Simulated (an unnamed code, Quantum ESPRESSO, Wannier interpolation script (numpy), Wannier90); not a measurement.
# Do two codes agree on the Hall response of TaW?, part 2 of 2

The same cell of TaW goes through two programs. Which numbers are robust?

unnamed code, and Quantum ESPRESSO with Wannier90; PBE, plane waves, spinors with spin–orbit coupling; Wannier interpolation.

So far. Step 4 (Sums over the zone): On the meshes from coarse to fine the spin Hall component z:xy at 100 K reads -484, -501 and -520 (hbar/e) S/cm. The last step changes it by about 4 %, in the same direction as the step before and not much less, so it is still drifting. Step 5 (The state with spin–orbit coupling, Quantum ESPRESSO): The run, held to time reversal, converged; its Fermi energy lies at 20.11 eV on this program's zero.

### 9. Interpolation on dense meshes

Level of this step: Wannier interpolation of PBE plane-wave DFT on spinors with spin-orbit coupling, PseudoDojo norm-conserving fully relativistic potentials; rigid bands, intrinsic parts (Wannier interpolation script (numpy)).

The same sums are made on Wannier90's model.

A script takes Wannier90's subspace and gauge as they are, with no iterations of its own, and reads the exact spin matrices. Pairs of states closer than 0.02 eV are damped in the spin and orbital sums (the key broadening serves the optics alone). Meshes are rounded to multiples of the Wannier mesh, and the results are averaged over the point group, which imposes its zeros and equalities. 

Contents of berry.in:

```
seed = w
model = wannier90
reduce_mesh = true
fermi_energy = 20.11339
temperature = 100
threads = 2
electrons = 11
meshes = 20 20 12  40 40 24  60 60 36
outer_window = 11.56 61.29
frozen_window = 11.56 23.11
broadening = 0.1
```

The run is started by

```sh
> python berry.py berry.in
```

The log of the run:

```text
Wannier interpolation of Berry-phase quantities

 bands 74, functions 36, k-points 75 (5 5 3), neighbours 8
 states in the outer window: 68 to 72; frozen: 10 to 18
 subspace: Omega_I = 33.9341 A^2 [...]; least singular value of the projections 3.48e-02; [...]; share on the trial orbitals 0.9601
 total spread 40.5915 A^2
   n      centre (A)                     spread (A^2)
   1    0.0005   -0.7141   -0.6390     1.0982
   2    0.9056   -0.0004    0.0001     1.1737
   3    0.0002    0.7144    0.6393     1.0963
   4    0.0002   -0.7137    0.6382     1.0978
   5    0.9052   -0.0002    0.0000     1.1850
   6    0.0002   -0.7130   -0.6391     1.0975
[...]
sums are averaged over 16 operations of the point group (8 with time reversal)
 Fermi level of the model for 11 electrons at 100 K: 20.1456 eV (+32 meV from the typed one)
 model ready after 16 s

 anomalous Hall conductivity at the Fermi level (S/cm)
   mesh            T = 0: yz          zx          xy    |  T: yz          zx          xy       seconds   points summed
   20   20   12          0.0         0.0         0.0  |         0.0         0.0         0.0      12.3      4800
   40   40   24          0.0         0.0         0.0  |         0.0         0.0         0.0      20.1      7875
   60   60   36          0.0         0.0         0.0  |         0.0         0.0         0.0      56.8     22575
 mesh 20 20 12: spin Hall z:xy x:yz y:zx    -435.4    -526.1    -577.0; orbital    4048.2    4492.2    4557.9; Nernst   0.000   0.000   0.000
 mesh 40 40 24: spin Hall z:xy x:yz y:zx    -456.3    -620.8    -573.1; orbital    4051.2    4546.5    4553.0; Nernst   0.000   0.000   0.000
 mesh 60 60 36: spin Hall z:xy x:yz y:zx    -479.0    -596.1    -564.6; orbital    4057.5    4576.2    4556.4; Nernst   0.000   0.000   0.000
 largest part removed by the averaging on the shifted mesh 20 20 12 (noise of model and mesh): ahc 15, shc 35, ohc 145

 at the Fermi level, T = 100 K: states below 10.998, density of states 1.542 /eV a cell
[...]
plasma energies xx yy zz (eV):    7.396    7.385    7.550
[...]
spin Hall conductivity ((hbar/e) S/cm); rows current, columns field
   x         0.0        0.0        0.0
             0.0        0.0     -596.1
             0.0      505.0        0.0
   y         0.0        0.0      719.6
             0.0        0.0        0.0
          -564.6        0.0        0.0
   z         0.0     -479.0        0.0
           740.6        0.0        0.0
             0.0        0.0        0.0
 orbital (atom-centred) Hall conductivity ((hbar/e) S/cm); rows current, columns field
   x         0.0        0.0        0.0
             0.0        0.0     4576.2
             0.0    -4915.6        0.0
   y         0.0        0.0    -4276.9
             0.0        0.0        0.0
          4556.4        0.0        0.0
   z         0.0     4057.5        0.0
         -4446.5        0.0        0.0
             0.0        0.0        0.0
[...]
done after 105 s
```

Run time: 1.8 min. Hardware: 2 threads of Arm Neoverse N1, shared host; peak memory 0.43 GiB.

Counting electrons on the dense mesh moves the Fermi energy by +32 meV from the typed one; the mesh and smearing of the self-consistent run and the miss of the model all enter. All sums of the script use the moved value.

The model follows the run's bands within 1.5 eV of the Fermi energy to 42 meV r.m.s. and 188 meV at worst, inside the 50 and 400 meV that were set as limits.

On the meshes from coarse to fine the spin Hall component z:xy at 100 K reads -435, -456 and -479 (hbar/e) S/cm. The last step changes it by about 5 %, in the same direction as the step before and not much less, so it is still drifting.

### 10. The two chains compared

Potentials: PAW in the unnamed code, norm-conserving in Quantum ESPRESSO. Cutoffs 420 and 857.2 eV, self-consistent meshes 8×8×5 and 10×10×6, smearing 0.05 and 0.136 eV.

| quantity | unnamed code | Quantum ESPRESSO |
| --- | --- | --- |
| spin Hall conductivity ((hbar/e) S/cm) | -520 | -479 |
| miss along the path near the Fermi energy, r.m.s. (eV) | 0.04575 | 0.0423 |

The runs together, line y:zx. Table of spin Hall conductivity, y:zx by shift of the Fermi energy, zero at the neutral filling; values in (hbar/e) S/cm:

| shift of the Fermi energy (eV) | unnamed code | Quantum ESPRESSO |
| --- | --- | --- |
| -1.50 | -354 | -355 |
| -1.40 | -448 | -420 |
| -1.35 | -523 | -469 |
| -1.25 | -714 | -639 |
| -1.20 | -902 | -809 |
| -1.10 | -1136 | -1077 |
| -1.00 | -861 | -728 |
| -0.95 | -445 | -348 |
| -0.85 | -81 | -17.5 |
| -0.75 | 59.2 | 135 |
| -0.70 | -114 | 18.4 |
| -0.60 | -138 | 10.7 |
| -0.55 | -84.5 | 0.4 |
| -0.45 | -109 | -45.5 |
| -0.35 | -158 | -155 |
| -0.30 | -198 | -203 |
| -0.20 | -282 | -338 |
| -0.10 | -366 | -448 |
| -0.05 | -436 | -516 |
| 0.00 | -510 | -565 |
| 0.05 | -603 | -591 |
| 0.10 | -666 | -653 |
| 0.20 | -905 | -844 |
| 0.30 | -1052 | -990 |
| 0.35 | -1086 | -1037 |
| 0.45 | -1134 | -1133 |
| 0.55 | -1123 | -1133 |
| 0.60 | -1035 | -1047 |
| 0.70 | -956 | -922 |
| 0.75 | -823 | -816 |
| 0.85 | -753 | -744 |
| 0.95 | -740 | -731 |
| 1.00 | -976 | -944 |
| 1.10 | -840 | -803 |
| 1.20 | -777 | -755 |
| 1.25 | -766 | -740 |
| 1.35 | -756 | -716 |
| 1.40 | -712 | -707 |
| 1.50 | -701 | -696 |

### 11. Size in conductance quanta

The volume an atom is 16.84 Å³, and its cube root, d = 2.56 Å, serves as a length scale. One conductance quantum over that length gives (e²/h)/d = 3.874×10⁻⁵ S / 2.56×10⁻⁸ cm = 1513 S/cm. The computed -479 (ħ/e) × S/cm is -0.32 of that. For a sample with a resistivity of 50 μΩ cm (σ = 2×10⁴ S/cm, a value assumed for the example) the spin Hall angle, θ = (2e/ħ) σ_s/σ, would be 2 × -479/20000 = -4.8 %; authors who leave out the factor 2 quote half of that.

### 12. Outcome

* spin Hall conductivity, the unnamed code: -520 (hbar/e) S/cm
* spin Hall conductivity, Quantum ESPRESSO: -479 (hbar/e) S/cm

In words: The spin Hall conductivities, -520 and -479, differ by 7.9 % of the larger. Along the transition series the intrinsic spin Hall conductivity tends to be negative up to about seven s and d electrons an atom and positive beyond, following the sign of L·S. This crystal has 5.5, and its sign follows the trend. Over the scan the two curves (y:zx) lie furthest apart at a shift of -0.60 eV (-138 against 10.7), which is 12 % of the larger curve's peak. Both models are summed by one script on like meshes, so this tests the states and the Wannier functions, not the sum. The spin operators differ too: projected for the unnamed code, exact for Quantum ESPRESSO. postw90, at 0 K, on coarse meshes and at the typed Fermi energy (-32 meV from the one used above), gives a spin Hall component z:xy of -409 on 15×15×9; sums at 0 K on such meshes scatter, so these are rough checks. The orbital Hall values in the logs, 4087 and 4058, use the same shells but different trial orbitals. Only the intrinsic part is computed; wherever there are carriers, scattering adds side-jump and skew parts of either sign. The cell comes from a database of computed structures and need not be a phase that has been made.

[Logs and program files are shortened in this print: banners, set-up blocks, solver, clock and traceback lines can be left out without a mark of their own.]

[Logs are printed without paths, hosts, clocks, repeated set-up lines and the standing remarks that a program may print on its own settings, such as how far it seeks lower states.]

[Hosts, paths, dates, database ids (printed as entryN), source tags and the programs' standing remarks are cut or masked in the printed files.]

[Where a cell is said to come from a database of computed structures, the database is the Materials Project.]

[Lattice constants of own cells that a recipe calls measured were typed without a cited source.]

[This study's Quantum ESPRESSO runs used version 7.5.]
